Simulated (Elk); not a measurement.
**Collinear magnetic orders of NiI2 with Elk**

Wanted: the moments of NiI2 and the energy of each order that was tried.

Main program and level: Elk 11.2.3 (patched build); PBE with U = 6.00 eV on Ni d; all-electron APW+lo, Dirac cores, scalar-relativistic bands.

The database entry behind the starting cell differs from later determinations by our own check (an axis about 0.9 % short against later determinations), so it need not match the best structure at ambient conditions.

## Step 1: The structure

Symmetry: R-3m, No. 166, trigonal system. The conventional cell has a = 3.892 Å, b = 3.892 Å, c = 19.634 Å, α = 90.00°, β = 90.00°, γ = 120.00°. Nearest to Ni lie 6 I at 2.78 Å. Nearest to I lie 3 Ni at 2.78 Å. Farther neighbours and most contacts between anions are not listed.

As a file:

```cif
data_structure
_symmetry_space_group_name_H-M 'P 1'
_symmetry_Int_Tables_number 1
_cell_length_a 6.9197
_cell_length_b 6.9197
_cell_length_c 6.9197
_cell_angle_alpha 32.667
_cell_angle_beta 32.667
_cell_angle_gamma 32.667
_cell_volume 85.85
loop_
_atom_site_label
_atom_site_type_symbol
_atom_site_fract_x
_atom_site_fract_y
_atom_site_fract_z
_atom_site_occupancy
Ni1 Ni 0.00000 0.00000 0.00000 1
I2 I 0.25000 0.25000 0.25000 1
I3 I 0.75000 0.75000 0.75000 1
```

## Step 2: Start 1: ferro +

Parallel moments need no larger cell; this start tests for a ferromagnetic state only. A Hubbard U of customary size acts on the open shell; it was not fitted to this crystal.

Moments are seeded by fields in the spheres (the last three columns under atoms), set against the wanted direction and reduced each loop.

Input file elk.in:

```
tasks
  0

xctype
  20

rgkmax
  7.0

nempty
  8

swidth
  0.003675

reducebf
  0.6

epsengy
  1e-05

maxscl
  100

lmaxi
  3

spinpol
  .true.

sppath
  './'

avec
  3.67740703852 2.12315194353 12.36762757703
  -3.67740703852 2.12315194353 12.36762757703
  0.00000000000 -4.24630388725 12.36762757703

atoms
  2
  'Ni.in'
  1
  0.0000000000 0.0000000000 0.0000000000   0.000000 0.000000 -0.200000
  'I.in'
  2
  0.2500000000 0.2500000000 0.2500000000   0.000000 0.000000 0.000000
  0.7500000000 0.7500000000 0.7500000000   0.000000 0.000000 0.000000

ngridk
  10 10 10

dft+u
  1 1
  1 2 0.220496 0.000000
```

Launch:

```sh
$ OMP_NUM_THREADS=16 elk
```

The cell is doubled to 6 atoms to hold this order. Its mesh is chosen so that both cells sample the same points.

Input file elk.in:

```
tasks
  0

xctype
  20

rgkmax
  7.0

nempty
  8

swidth
  0.003675

reducebf
  0.6

epsengy
  1e-05

maxscl
  100

lmaxi
  3

spinpol
  .true.

sppath
  './'

avec
  3.67740703852 2.12315194353 12.36762757703
  -3.67740703852 2.12315194353 12.36762757703
  0.00000000000 -8.49260777449 24.73525515406

atoms
  2
  'Ni.in'
  2
  0.0000000000 0.0000000000 0.0000000000   0.000000 0.000000 -0.200000
  0.0000000000 0.0000000000 0.5000000000   0.000000 0.000000 0.200000
  'I.in'
  4
  0.2500000000 0.2500000000 0.1250000000   0.000000 0.000000 0.000000
  0.2500000000 0.2500000000 0.6250000000   0.000000 0.000000 0.000000
  0.7500000000 0.7500000000 0.3750000000   0.000000 0.000000 0.000000
  0.7500000000 0.7500000000 0.8750000000   0.000000 0.000000 0.000000

ngridk
  10 10 5

dft+u
  1 1
  1 2 0.220496 0.000000
```

Input file elk.in:

```
tasks
  0

xctype
  20

rgkmax
  7.0

nempty
  8

swidth
  0.003675

epsengy
  1e-05

maxscl
  100

lmaxi
  3

sppath
  './'

avec
  3.67740703852 2.12315194353 12.36762757703
  -3.67740703852 2.12315194353 12.36762757703
  0.00000000000 -4.24630388725 12.36762757703

atoms
  2
  'Ni.in'
  1
  0.0000000000 0.0000000000 0.0000000000   0.000000 0.000000 0.000000
  'I.in'
  2
  0.2500000000 0.2500000000 0.2500000000   0.000000 0.000000 0.000000
  0.7500000000 0.7500000000 0.7500000000   0.000000 0.000000 0.000000

ngridk
  10 10 10

dft+u
  1 1
  1 2 0.220496 0.000000
```

Q: Predict the largest site moment.

The site moments add up to -1.88 μB, near the cell's -2.00 μB; the rest lies between the atoms. Symmetry leaves 2 kinds of site among the 3 atoms, and equivalent atoms carry values of equal size. The lowest state found is ferromagnetic, reached from the start ferro +, with moments up to 1.59 μB.

| Quantity | Value |
| --- | --- |
| lowest state found | ferromagnetic (started as ferro +) |
| largest site moment | 1.59 μB |
| next state | antiferromagnetic, 5.43 meV a seeded atom higher |
| run without spin seeds, over the lowest | 1616 meV a seeded atom |

The next state costs 5.4 meV a seeded atom. Under a U a spinless open shell is left with part-filled orbitals, which the U penalises, so its energy is no clean measure of what the moments gain. This is the lowest of 3 finished starts, no proof of the ground state. With a GGA and lmaxo under 10 this build's totals carry angular errors that reach some ten meV an atom in oxides, so smaller differences are in doubt. A linearisation energy was not found in some loops, which can move the energies.

Measured cost of this study's runs, whether or not they are used above (Elk, NiI2), all on 16 threads of Arm Neoverse V2, shared host:

| level | atoms | k-mesh | runs | wall time |
| --- | --- | --- | --- | --- |
| PBE+U, LAPW, spin-polarised | 3 | 10×10×10 | 2 | 68 s to 5 min each |
| PBE+U, LAPW, spin-polarised | 6 | 10×10×5 | 1 | 39 min |
| PBE+U, LAPW | 3 | 10×10×10 | 1 | 44 s |

[Logs and program files are shortened in this print: banners, set-up blocks, solver, clock and traceback lines can be left out without a mark of their own.]

[Logs are printed without paths, hosts, clocks, repeated set-up lines and the standing remarks that a program may print on its own settings, such as how far it seeks lower states.]

[Hosts, paths, dates, database ids (printed as entryN), source tags and the programs' standing remarks are cut or masked in the printed files.]

[Where a cell is said to come from a database of computed structures, the database is the Materials Project.]
